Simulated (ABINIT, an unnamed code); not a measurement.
# Excitons of Li2HN (R3m) on ever denser meshes, part 3 of 3

Wanted: excitons and ε₂ of Li2HN (R3m), with cost.

ABINIT 10.8.3.22 (patched build) and the unnamed code; PBEsol and many-body steps on it, plane waves. Known limits of the many-body steps: not at the basis limit; coarse k mesh; bindings not settled in the k mesh.

So far. Step 13 (Empty states on the mesh, 8×8×8 mesh, 22 bands): On this mesh the gap is 2.452 eV.

## 15. Window without empty bands

Level of this step: Bethe-Salpeter equation on PBEsol with a scissors shift, plane waves, norm-conserving pseudopotentials (ABINIT).

run.abi reads:

```
acell 3*1.0 Angstrom
rprim 
  1.801550854310 1.040125870694 3.032341226900
  -1.801550854310 1.040125870694 3.032341226900
  0.000000000000 -2.080251741389 3.032341226900
ntypat 3
znucl 3 1 7
natom 4
typat 1 1 2 3
xred 
  0.282210000000 0.282210000000 0.282210000000
  0.747246000000 0.747246000000 0.747246000000
  0.088517000000 0.088517000000 0.088517000000
  0.975026000000 0.975026000000 0.975026000000
pp_dirpath "pseudos"
pseudos "Li.upf, H.upf, N.upf"
ecut 36
ngkpt 4 4 4
nshiftk 1
shiftk 0 0 0
kptopt 1
chksymbreak 0
istwfk *1
occopt 1
irdwfk 1
optdriver 99
bs_calctype 1
mbpt_sciss 1.472 eV
bs_loband 5
nband 6
bs_exchange_term 1
bs_coulomb_term 11
bs_coupling 0
bs_algorithm 1
bs_freq_mesh 0 7 0.05 eV
zcut 0.15 eV
ecuteps 3.6
ecutwfn 18
inclvkb 2
irdscr 1
indata_prefix "in"
outdata_prefix "out"
tmpdata_prefix "tmp"
```

Run with:

```console
$ abinit run.abi > log
```

Numbers of over 12 decimals in the logs are rounded to 6 here.

The program printed:

```text
.Version 10.8.3.22 of ABINIT. v10.8.2 released Aug 2026.

 Symmetries : space group R3 m (#160); Bravais hR (rhombohedral)
================================================================================
 Values of the parameters that define the memory need of the present run
     intxc =       0    ionmov =       0      iscf =       7    lmnmax =       4
     lnmax =       4     mgfft =      30  mpssoang =       2    mqgrid =    3001
     natom =       4  nloc_mem =       1    nspden =       1   nspinor =       1
    nsppol =       1      nsym =       6    n1xccc =    2501    ntypat =       3
    occopt =       1   xclevel =       2
-    mband =           6        mffmem =           1         mkmem =          13
       mpw =         875          nfft =       27000          nkpt =          13
================================================================================
  Rough estimation (10% accuracy) of disk space for files :
================================================================================

--------------------------------------------------------------------------------
------------- Echo of variables that govern the present computation ------------
--------------------------------------------------------------------------------
 -outvars: echo values of preprocessed input variables --------
            acell      1.8897261259E+00  1.8897261259E+00  1.8897261259E+00 Bohr

     bs_algorithm           1
     bs_freq_mesh      0.00000000E+00  2.57245255E-01  1.83746611E-03 Hartree
        bs_loband           5
      chksymbreak           0
             ecut      1.80000000E+01 Hartree
          ecuteps      3.60000000E+00 Hartree
          ecutwfn      1.80000000E+01 Hartree
-          fftalg         112
           irdscr           1
[...]
pspatm: atomic psp has been read  and splines computed

- H Generated using ONCVPSP code by D. R. Hamann
-  1.00000   1.00000  180301                  znucl, zion, pspdat
12 -116133 1 -1 1180                          pspcod,pspxc,lmax,lloc,mmax
     nproj     2     1
  pspatm : epsatm=    0.35585368
         --- l  ekb(1:nproj) -->
[...]
1   -0.494138
 pspatm: atomic psp has been read  and splines computed

- N Generated using ONCVPSP code by D. R. Hamann
-  7.00000   5.00000  180301                  znucl, zion, pspdat
12 -116133 1 -1 1058                          pspcod,pspxc,lmax,lloc,mmax
     nproj     2     2
  pspatm : epsatm=    5.26508482
         --- l  ekb(1:nproj) -->
             0    7.464189    0.625868
             1   -4.309714   -1.012941
 pspatm: atomic psp has been read  and splines computed

   1.30061274E+02                                ecore*ucvol(ha*bohr**3)
--------------------------------------------------------------------------------

 ==== K-mesh for the wavefunctions ====
 Number of points in the irreducible wedge :    13
 Reduced coordinates and weights :

     1)     0.00000000E+00  0.00000000E+00  0.00000000E+00       0.01563
     2)     2.50000000E-01  0.00000000E+00  0.00000000E+00       0.09375
     3)     5.00000000E-01  0.00000000E+00  0.00000000E+00       0.04688
[...]
Together with  6 symmetry operations and time-reversal symmetry
 yields    64 points in the full Brillouin Zone.

 ==== Q-mesh for the screening function ====
 Number of points in the irreducible wedge :    13
 Reduced coordinates and weights :

[...]
12)    -2.50000000E-01  5.00000000E-01  2.50000000E-01       0.09375
    13)     5.00000000E-01  5.00000000E-01  5.00000000E-01       0.01563

 Together with  6 symmetry operations and time-reversal symmetry
 yields    64 points in the full Brillouin Zone.

--- !ERROR
message: |
    BSp%nbnds cannot be smaller than homo
    while BSp%nbnds = 6 and Dtset%nelect =    12.00

--- from the log ---
BSp%nbnds cannot be smaller than homo
    while BSp%nbnds = 6 and Dtset%nelect =    12.00
```

Hardware: 1 MPI rank of Arm Neoverse V1, shared host.

The run stopped with an error.

The program's words: BSp%nbnds cannot be smaller than homo while BSp%nbnds = 6 and Dtset%nelect =    12.00

The fault put into this input: window without empty bands.

## 16. The runs together

| run | mesh | transitions | broadening (eV) | direct gap (eV) | lowest state (eV) | binding (eV) | mesh cell's term (eV) | tallest peak (eV) | height |
| --- | --- | --- | --- | --- | --- | --- | --- | --- | --- |
| excitons | 4×4×4 | 384 | 0.15 | 3.880 | 3.000 | 0.880 | 0.865 | 4.30 | 4.93 |
| triplet (no exchange term) | 4×4×4 | 256 | 0.15 | 3.880 | 2.948 | 0.932 | 0.865 | - | - |
| beyond Tamm-Dancoff | 4×4×4 | 256 | 0.15 | 3.880 | 3.000 | 0.880 | 0.865 | 4.30 | 4.71 |
| RPA with local fields (no direct term) | 4×4×4 | 384 | 0.15 | 3.880 | - | - | - | 6.70 | 4.76 |
| model screening | 4×4×4 | 384 | 0.15 | 3.880 | - | - | 0.852 | 5.80 | 4.77 |
| denser, shifted k mesh (6×6×6) | 6×6×6 | 1296 | 0.15 | 3.957 | - | - | 0.568 | 5.20 | 5.85 |
| denser, shifted k mesh (8×8×8) | 8×8×8 | 3072 | 0.15 | 3.924 | - | - | 0.426 | 5.20 | 6.29 |

## 17. Results

```
excitons                               : lowest state 3.000 eV (not settled in the k mesh)
triplet (no exchange term)             : lowest state 2.948 eV (not settled in the k mesh)
beyond Tamm-Dancoff                    : lowest state 3.000 eV (not settled in the k mesh)
RPA with local fields (no direct term) : tallest peak 6.7 eV
model screening                        : tallest peak 5.8 eV
denser, shifted k mesh (6×6×6)         : tallest peak 5.2 eV
denser, shifted k mesh (8×8×8)         : tallest peak 5.2 eV
```

**Reading.** On the 4×4×4 mesh the lowest exciton lies at 3.000 eV, 0.880 eV below the direct gap; one cell of the mesh carries a screened Coulomb term of 0.87 eV by a cubic estimate, rough for this lattice, so this binding is not shown settled. Triplet (no exchange term), against «excitons (4×4×4)»: the lowest state moves by −0.053 eV (keys changed: bs_loband, bs_exchange_term and bs_freq_mesh). Triplets are dark. Beyond Tamm-Dancoff, against «excitons (4×4×4)»: the lowest state stays within 0.01 eV (keys changed: bs_loband, bs_coupling and bs_freq_mesh). RPA with local fields (no direct term), against «excitons (4×4×4)»: the tallest peak goes from 4.30 eV to 6.70 eV (keys changed: bs_coulomb_term, bs_algorithm, bs_haydock_niter and bs_haydock_tol). Model screening, against «excitons (4×4×4)»: the tallest peak goes from 4.30 eV to 5.80 eV (keys changed: bs_coulomb_term, bs_algorithm, irdscr, mdf_epsinf, irdden, bs_haydock_niter and bs_haydock_tol). Denser, shifted k mesh (6×6×6), against «model screening (4×4×4)»: the tallest peak goes from 5.80 eV to 5.20 eV (keys changed: ngkpt, shiftk, kptopt and ecuteps). Denser, shifted k mesh (8×8×8), against «denser, shifted k mesh (6×6×6)»: the tallest peak stays (keys changed: ngkpt). For «beyond Tamm-Dancoff» the program prints the energy to 0.01 eV alone, so further digits and smaller shifts mean nothing. A rigid shift treats all transitions alike. In the G0W0 table the openings from the upper filled bands to the empty bands at the same k run from +1.47 to +1.83 eV (median +1.65), where the shift is +1.47 eV, so peaks stand off by such differences. Lines within a few meV of each other can be one level split by numerical noise, or distinct levels. Screening is static and electronic alone, and only transitions inside the band window count. The 4×4×4 mesh is coarse for this cell, which bears on the long-range parts of exchange and screening.

[Paths, hosts, dates, memory and timing lines, banners, echoed tables and standing remarks are left out of the program output.]

[Logs are printed without paths, hosts, clocks, repeated set-up lines and the standing remarks that a program may print on its own settings, such as how far it seeks lower states.]

[Runs of the session that timed out or met a known fault of the program may be left out.]

[Hosts, paths, dates, database ids (printed as entryN), source tags and the programs' standing remarks are cut or masked in the printed files.]

[G0W0 gaps are taken among the corrected bands and points alone; a level outside them can change the order at an edge.]

[Where the unnamed code stands beside ABINIT at settings called matched, ABINIT's density can come from a denser mesh and the files from another edition; pairs whose starting gaps differed by over 0.03 eV were left out, so agreement reads better than it is.]
